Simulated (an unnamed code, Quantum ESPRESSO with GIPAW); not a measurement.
# How far relaxation moves the shieldings of ZrO2

Shieldings are sensitive to bond lengths. How much do they change when the atoms of ZrO2 are relaxed?

Method: DFT, PBEsol, plane-wave PAW (pslibrary 1.0.0 recipes), relaxation, in Quantum ESPRESSO with GIPAW 8.0dev (patched build).

## (1) Set-up

The structure is monoclinic, space group P2_1/c (No. 14). Conventional cell: a = 5.149 Å, b = 5.202 Å, c = 5.323 Å, α = 90.00°, β = 99.16°, γ = 90.00°. Nearest to Zr lie 7 O at 2.05 to 2.27 Å. Nearest to O lie 3 Zr at 2.05 to 2.16 Å. Nearest to O lie 4 Zr at 2.15 to 2.27 Å. Farther neighbours and most contacts between anions are not listed.

Coordinates:

```cif
data_structure
_symmetry_space_group_name_H-M 'P 1'
_symmetry_Int_Tables_number 1
_cell_length_a 5.1487
_cell_length_b 5.2023
_cell_length_c 5.3231
_cell_angle_alpha 90.000
_cell_angle_beta 99.164
_cell_angle_gamma 90.000
_cell_volume 140.76
loop_
_atom_site_label
_atom_site_type_symbol
_atom_site_fract_x
_atom_site_fract_y
_atom_site_fract_z
_atom_site_occupancy
Zr1 Zr 0.27620 0.46030 0.70900 1
Zr2 Zr 0.72380 0.96030 0.79100 1
Zr3 Zr 0.72380 0.53970 0.29100 1
Zr4 Zr 0.27620 0.03970 0.20900 1
O5 O 0.06940 0.16850 0.84630 1
O6 O 0.93060 0.66850 0.65370 1
O7 O 0.93060 0.83150 0.15370 1
O8 O 0.06940 0.33150 0.34630 1
O9 O 0.44900 0.74410 0.97920 1
O10 O 0.55100 0.24410 0.52080 1
O11 O 0.55100 0.25590 0.02080 1
O12 O 0.44900 0.75590 0.47920 1
```

## (2) Relaxing the atoms

The free atoms are relaxed at fixed cell.

relax.in

```
&control
  calculation = 'relax'
  prefix = 'x'
  outdir = './tmp/'
  pseudo_dir = './'
  nstep = 50
  forc_conv_thr = 6.0d-04
  etot_conv_thr = 1.0d-05
/
&system
  ibrav = 0
  nat = 12
  ntyp = 2
  ecutwfc = 50
  ecutrho = 330
  nbnd = 48
/
&electrons
  conv_thr = 1.0d-08
  mixing_beta = 0.7
  electron_maxstep = 100
/
&ions
/
ATOMIC_SPECIES
  Zr 91.224 Zr.pbesol-spn-kjpaw_psl.1.0.0-gipaw.UPF
  O 15.999 O.pbesol-n-kjpaw_psl.1.0.0-gipaw.UPF
CELL_PARAMETERS angstrom
  5.14870000 0.00000000 0.00000000
  0.00000000 5.20230000 0.00000000
  -0.84776180 0.00000000 5.25515875
ATOMIC_POSITIONS crystal
  Zr 0.27620000 0.46030000 0.70900000
  Zr 0.72380000 0.96030000 0.79100000
  Zr 0.72380000 0.53970000 0.29100000
  Zr 0.27620000 0.03970000 0.20900000
  O 0.06940000 0.16850000 0.84630000
  O 0.93060000 0.66850000 0.65370000
  O 0.93060000 0.83150000 0.15370000
  O 0.06940000 0.33150000 0.34630000
  O 0.44900000 0.74410000 0.97920000
  O 0.55100000 0.24410000 0.52080000
  O 0.55100000 0.25590000 0.02080000
  O 0.44900000 0.75590000 0.47920000
K_POINTS automatic
  3 3 3 1 1 1
```

On the command line:

```bash
> mpirun -np 4 pw.x -nk 4 -in relax.in > relax.out
```

Output:

```text
using ibrav=0 with symmetry is DISCOURAGED, use correct ibrav instead

     bravais-lattice index     =            0
     lattice parameter (alat)  =       9.7296  a.u.
     unit-cell volume          =     949.8946 (a.u.)^3
     number of atoms/cell      =           12
     number of atomic types    =            2
     number of electrons       =        96.00
     number of Kohn-Sham states=           48
     kinetic-energy cutoff     =      50.0000  Ry
     charge density cutoff     =     330.0000  Ry
     scf convergence threshold =      1.0E-08
     mixing beta               =       0.7000
     number of iterations used =            8  plain     mixing
     energy convergence thresh.=      1.0E-05
     force convergence thresh. =      6.0E-04
     Exchange-correlation= SLA-PW-PSX-PSC
                           (   1   4  10   8   0   0   0)
     nstep                     =           50

     celldm(1)=   9.729633  celldm(2)=   0.000000  celldm(3)=   0.000000
     celldm(4)=   0.000000  celldm(5)=   0.000000  celldm(6)=   0.000000

     crystal axes: (cart. coord. in units of alat)
               a(1) = (   1.000000   0.000000   0.000000 )
               a(2) = (   0.000000   1.010410   0.000000 )
               a(3) = (  -0.164656   0.000000   1.020677 )

     reciprocal axes: (cart. coord. in units 2 pi/alat)
               b(1) = (  1.000000 -0.000000  0.161320 )
               b(2) = (  0.000000  0.989697 -0.000000 )
               b(3) = (  0.000000  0.000000  0.979742 )

     PseudoPot. # 1 for Zr read from file:
     ./Zr.pbesol-spn-kjpaw_psl.1.0.0-gipaw.UPF

     PseudoPot. # 2 for O  read from file:
     ./O.pbesol-n-kjpaw_psl.1.0.0-gipaw.UPF

     atomic species   valence    mass     pseudopotential
     Zr               12.00    91.22400     Zr( 1.00)
     O                 6.00    15.99900     O ( 1.00)

      4 Sym. Ops., with inversion, found ( 2 have fractional translation)

   Cartesian axes

     site n.     atom                  positions (alat units)
         1        Zr     tau(   1) = (   0.1594592   0.4650919   0.7236599  )
         2        Zr     tau(   2) = (   0.5935575   0.9702971   0.8073554  )
         3        Zr     tau(   3) = (   0.6758852   0.5453185   0.2970170  )
         4        Zr     tau(   4) = (   0.2417870   0.0401133   0.2133215  )
         5        O      tau(   5) = (  -0.0699480   0.1702542   0.8637988  )
         6        O      tau(   6) = (   0.8229647   0.6754593   0.6672164  )
         7        O      tau(   7) = (   0.9052924   0.8401562   0.1568780  )
         8        O      tau(   8) = (   0.0123798   0.3349510   0.3534604  )
         9        O      tau(   9) = (   0.2877693   0.7518464   0.9994467  )
        10        O      tau(  10) = (   0.4652474   0.2466412   0.5315685  )
        11        O      tau(  11) = (   0.5475752   0.2585640   0.0212301  )
        12        O      tau(  12) = (   0.3700971   0.7637692   0.4891083  )

     number of k points=    10
                       cart. coord. in units 2pi/alat
        k(    1) = (   0.1666667   0.1649495   0.1901770), wk =   0.2962963
        k(    2) = (   0.1666667   0.1649495  -0.4629844), wk =   0.2962963
        k(    3) = (   0.1666667   0.1649495  -0.1364037), wk =   0.2962963
        k(    4) = (   0.1666667  -0.4948484   0.1901770), wk =   0.1481481
        k(    5) = (   0.1666667  -0.4948484  -0.4629844), wk =   0.1481481
        k(    6) = (   0.1666667  -0.4948484  -0.1364037), wk =   0.1481481
        k(    7) = (  -0.5000000   0.1649495   0.0826304), wk =   0.2962963
        k(    8) = (  -0.5000000   0.1649495  -0.5705310), wk =   0.1481481
        k(    9) = (  -0.5000000  -0.4948484   0.0826304), wk =   0.1481481
        k(   10) = (  -0.5000000  -0.4948484  -0.5705310), wk =   0.0740741

     Dense  grid:    96095 G-vectors     FFT dimensions: (  60,  60,  60)

     Smooth grid:    45367 G-vectors     FFT dimensions: (  45,  48,  48)

     Check: negative core charge=   -0.000005

     Initial potential from superposition of free atoms

     starting charge      95.9921, renormalised to      96.0000
     Starting wfcs are   84 randomized atomic wfcs

     Self-consistent Calculation

     iteration #  1     ecut=    50.00 Ry     beta= 0.70
     Davidson diagonalization with overlap
     ethr =  1.00E-02,  avg # of iterations =  1.0

     total energy              =   -1541.19669142 Ry
     estimated scf accuracy    <       4.26663514 Ry

     iteration #  2     ecut=    50.00 Ry     beta= 0.70
     Davidson diagonalization with overlap
     ethr =  4.44E-03,  avg # of iterations =  6.6

     total energy              =   -1542.90477437 Ry
     estimated scf accuracy    <       5.28126947 Ry

     iteration #  3     ecut=    50.00 Ry     beta= 0.70
     Davidson diagonalization with overlap
     ethr =  4.44E-03,  avg # of iterations =  2.0

     total energy              =   -1542.66290985 Ry
     estimated scf accuracy    <       1.08220121 Ry

     iteration #  4     ecut=    50.00 Ry     beta= 0.70
     Davidson diagonalization with overlap
     ethr =  1.13E-03,  avg # of iterations =  6.0

     total energy              =   -1543.66448615 Ry
     estimated scf accuracy    <       1.11143152 Ry

     iteration #  5     ecut=    50.00 Ry     beta= 0.70
[...]
End of self-consistent calculation
     [one-electron energies left out]

!    total energy              =   -1543.61249782 Ry
     total all-electron energy =    -29976.286540 Ry
[...]
The total energy is the sum of the following terms:
     one-electron contribution =    -120.82832862 Ry
     hartree contribution      =     122.65655173 Ry
     xc contribution           =    -130.95391469 Ry
     ewald contribution        =    -517.01301529 Ry
     one-center paw contrib.   =    -897.47379095 Ry

     convergence has been achieved in   9 iterations

     Forces acting on atoms (cartesian axes, Ry/au):

[...]
Total force =     0.004182     Total SCF correction =     0.000010
     Energy error            =      1.5E-04 Ry
     Gradient error          =      1.7E-03 Ry/Bohr

     number of scf cycles    =   4
     number of bfgs steps    =   3

     energy             old  =   -1543.6123526236 Ry
     energy             new  =   -1543.6124978175 Ry

     CASE: energy            _new < energy            _old

     new trust radius        =       0.0085261072 bohr
     new conv_thr            =       0.0000000003 Ry

ATOMIC_POSITIONS (crystal)
[...]
XML data file
     NEW-OLD atomic charge density approx. for the potential

     Check: negative core charge=   -0.000005

     Self-consistent Calculation

[...]
Threshold (ethr) on eigenvalues was too large:
     Diagonalizing with lowered threshold

[...]
End of self-consistent calculation
     [one-electron energies left out]

!    total energy              =   -1543.61254098 Ry
     total all-electron energy =    -29976.286583 Ry
[...]
The total energy is the sum of the following terms:
     one-electron contribution =    -120.91553865 Ry
     hartree contribution      =     122.69860230 Ry
     xc contribution           =    -130.95596659 Ry
     ewald contribution        =    -516.96571909 Ry
     one-center paw contrib.   =    -897.47391897 Ry

     convergence has been achieved in   8 iterations

     Forces acting on atoms (cartesian axes, Ry/au):

[...]
Total force =     0.002004     Total SCF correction =     0.000014
     Energy error            =      4.3E-05 Ry
     Gradient error          =      6.5E-04 Ry/Bohr

     number of scf cycles    =   5
     number of bfgs steps    =   4

     energy             old  =   -1543.6124978175 Ry
     energy             new  =   -1543.6125409839 Ry

     CASE: energy            _new < energy            _old

     new trust radius        =       0.0008106330 bohr
     new conv_thr            =       0.0000000001 Ry

ATOMIC_POSITIONS (crystal)
[...]
XML data file
     NEW-OLD atomic charge density approx. for the potential

     Check: negative core charge=   -0.000005

     Self-consistent Calculation

[...]
Threshold (ethr) on eigenvalues was too large:
     Diagonalizing with lowered threshold

[...]
total energy              =   -1543.61254429 Ry
[...]
iteration #  2     ecut=    50.00 Ry     beta= 0.70
     Davidson diagonalization with overlap
     ethr =  5.72E-10,  avg # of iterations =  2.0

     total energy              =   -1543.61254440 Ry
     estimated scf accuracy    <       0.00000001 Ry

     iteration #  3     ecut=    50.00 Ry     beta= 0.70
     Davidson diagonalization with overlap
     ethr =  1.37E-11,  avg # of iterations = 11.7

     total energy              =   -1543.61254444 Ry
     estimated scf accuracy    <          9.1E-09 Ry

     iteration #  4     ecut=    50.00 Ry     beta= 0.70
     Davidson diagonalization with overlap
     ethr =  9.52E-12,  avg # of iterations =  2.6

     total energy              =   -1543.61254444 Ry
     estimated scf accuracy    <          9.1E-10 Ry

     iteration #  5     ecut=    50.00 Ry     beta= 0.70
     Davidson diagonalization with overlap
     ethr =  9.45E-13,  avg # of iterations =  8.6

     total energy              =   -1543.61254444 Ry
     estimated scf accuracy    <          7.4E-10 Ry

     iteration #  6     ecut=    50.00 Ry     beta= 0.70
     Davidson diagonalization with overlap
     ethr =  7.66E-13,  avg # of iterations =  2.2

     End of self-consistent calculation
     [one-electron energies left out]

!    total energy              =   -1543.61254444 Ry
     total all-electron energy =    -29976.286586 Ry
     estimated scf accuracy    <          3.9E-11 Ry

     The total energy is the sum of the following terms:
     one-electron contribution =    -120.93808691 Ry
     hartree contribution      =     122.70993374 Ry
     xc contribution           =    -130.95640966 Ry
     ewald contribution        =    -516.95404229 Ry
     one-center paw contrib.   =    -897.47393932 Ry

     convergence has been achieved in   6 iterations

     Forces acting on atoms (cartesian axes, Ry/au):

[...]
atom    8 type  2   force =    -0.00015729    0.00019193    0.00006859
     atom    9 type  2   force =     0.00026497    0.00047740   -0.00029760
     atom   10 type  2   force =    -0.00026497    0.00047740    0.00029760
     atom   11 type  2   force =    -0.00026497   -0.00047740    0.00029760
     atom   12 type  2   force =     0.00026497   -0.00047740   -0.00029760

     Total force =     0.001434     Total SCF correction =     0.000032
     Energy error            =      3.5E-06 Ry
     Gradient error          =      4.8E-04 Ry/Bohr

     bfgs converged in   6 scf cycles and   5 bfgs steps
     (criteria: energy <  1.0E-05 Ry, force <  6.0E-04 Ry/Bohr)

     End of BFGS Geometry Optimization

     Final energy             =   -1543.6125444381 Ry

     File ./tmp/x.bfgs deleted, as requested
Begin final coordinates

ATOMIC_POSITIONS (crystal)
[...]
O                0.0683376531        0.3318609314        0.3458581249
O                0.4497086296        0.7425185886        0.9785573124
O                0.5502913704        0.2425185886        0.5214426876
O                0.5502913704        0.2574814114        0.0214426876
O                0.4497086296        0.7574814114        0.4785573124
End final coordinates

     XML data file, charge density, pseudopotentials, collected wavefunctions

   JOB DONE.
```

Wall time 5.2 min (4 MPI ranks of Arm Neoverse V1, shared host); peak memory 0.81 GiB.

The steps of the relaxation:

```tsv
step	energy less that of the first step (eV)	largest force (eV/Å)
1	0.0000	0.1519
2	-0.0027	0.1215
3	-0.0049	0.0897
4	-0.0069	0.0443
5	-0.0075	0.0208
6	-0.0075	0.0160
```

The atoms that moved most (Å):

```tsv
atom	dx	dy	dz	length
Zr3	-0.001	0.016	-0.004	0.017
Zr2	-0.001	-0.016	-0.004	0.017
Zr4	0.001	0.016	0.004	0.017
Zr1	0.001	-0.016	0.004	0.017
O11	-0.004	0.008	0.003	0.010
O10	-0.004	-0.008	0.003	0.010
O12	0.004	0.008	-0.003	0.010
O9	0.004	-0.008	-0.003	0.010
```

Final coordinates:

```
Zr O
1.0
     5.14870    0.00000    0.00000
     0.00000    5.20230    0.00000
    -0.84776    0.00000    5.25516
Zr O
4 8
Direct
  0.27657 0.45723 0.70978
  0.72343 0.95723 0.79022
  0.72343 0.54277 0.29022
  0.27657 0.04277 0.20978
  0.06834 0.16814 0.84586
  0.93166 0.66814 0.65414
  0.93166 0.83186 0.15414
  0.06834 0.33186 0.34586
  0.44971 0.74252 0.97856
  0.55029 0.24252 0.52144
  0.55029 0.25748 0.02144
  0.44971 0.75748 0.47856
```

The relaxation ends 0.6 meV an atom lower, with a largest force of 0.016 eV/Å.

## (3) Shieldings on the relaxed structure

The current that a uniform magnetic field induces gives the shielding at each nucleus.

pw.x and gipaw.x (a patched development version of Quantum ESPRESSO), PBEsol, 55 Ry, mesh 4×4×4.

nmr.in

```
&inputgipaw
  job = 'nmr'
  prefix = 'x'
  tmp_dir = './tmp/'
  restart_mode = 'from_scratch'
  verbosity = 'low'
  q_gipaw = 0.01
  spline_ps = .true.
  conv_threshold = 1.0d-11
  use_nmr_macroscopic_shape = .false.
  pawproj(1) = .true.
  pawproj(2) = .true.
/
```

On the command line:

```bash
> mpirun -np 4 gipaw.x -in nmr.in > nmr.out
```

Output:

```text
[banner, memory and clock lines left out]
[a note of our patched build left out]

     Parallelizing q-star over 1 images

     IMPORTANT: XC functional enforced from input :
     Exchange-correlation= PBESOL
                           (   1   4  10   8   0   0   0)
     Any further DFT definition will be discarded
     Please, verify this is what you really want

     Check: negative core charge=   -0.000005
[...]
projs nearly linearly dependent: l=0  n1,n2= 1, 2  s=  0.99376748
[...]
alpha_pv=     94.6047 eV

     spline_ps is .false., expect some extrapolation errors

     q-space interpolation up to    66.00 Rydberg

     GIPAW job: nmr
     NMR macroscopic correction: no
[...]
Computing the magnetic susceptibility     isolve=0    ethr=  0.1000E-10
     Starting from scratch
     k-point #    1 of    16      pool #  1    cpu time:       1.3
[...]
End of magnetic susceptibility calculation

     f-sum rule (1st term):
           -99.2463          0.0000          0.0092
[...]
Atom  3  Zr  pos: (  0.675646  0.548424  0.296225)  Total sigma:        1673.52
[...]
Atom  4  Zr  pos: (  0.242027  0.043219  0.214114)  Total sigma:        1673.52
[...]
Atom  5  O   pos: ( -0.070938  0.169889  0.863348)  Total sigma:        -201.50
[...]
O       5    anisotropy:   -239.55    eta:    0.5155
[...]
Atom  6  O   pos: (  0.823954  0.675095  0.667667)  Total sigma:        -201.50
[...]
Atom  7  O   pos: (  0.906282  0.840521  0.157329)  Total sigma:        -201.50
[...]
Atom  8  O   pos: (  0.011390  0.335316  0.353009)  Total sigma:        -201.50
[...]
Atom  9  O   pos: (  0.288584  0.750249  0.998791)  Total sigma:        -126.43
[...]
O       9    anisotropy:   -133.64    eta:    0.8967
[...]
Atom 10  O   pos: (  0.464433  0.245043  0.532224)  Total sigma:        -126.43
[...]
Atom 11  O   pos: (  0.546761  0.260162  0.021886)  Total sigma:        -126.43
[...]
Atom 12  O   pos: (  0.370912  0.765367  0.488452)  Total sigma:        -126.43
[...]
```

Run time: 21 min. Hardware: 4 MPI ranks; peak memory 0.48 GiB.

Before and after:

```tsv
site	atom no.	mean bond before (Å)	after (Å)	σ_iso before (ppm)	after (ppm)
Zr	1	2.158	2.158	1676.6	1673.5
O(1)	5	2.092	2.091	-202.4	-201.5
O(2)	9	2.207	2.207	-126.4	-126.4
```

## (4) Outcome

```json
{
 "σ_iso of Zr": "1674 ppm",
 "σ_iso of O(1)": "-201.5 ppm",
 "σ_iso of O(2)": "-126.4 ppm"
}
```

**Reading.** The largest change of shielding is -3.1 ppm, on Zr. The largest move of an atom is 0.017 Å in the cell's frame. The scalar-relativistic files are used with non-relativistic response operators, which weighs most on the heavy atoms' own shieldings. In PBE checks against another PAW code, field gradients made this way came out (cores as stored) 4 to 9 % larger on O (three silicas and corundum) and 6 % smaller on Al (corundum alone). This build of gipaw.x prints that it is not audited and that its numbers are no references by themselves. The session's other runs are not shown; 0 of its 8 runs failed.

[Banner, clock, file and message-heading lines were taken out of the pw.x and gipaw.x logs.]

[Logs are printed without paths, hosts, clocks, repeated set-up lines and the standing remarks that a program may print on its own settings, such as how far it seeks lower states.]

[Hosts, paths, dates, database ids (printed as entryN), source tags and the programs' standing remarks are cut or masked in the printed files.]
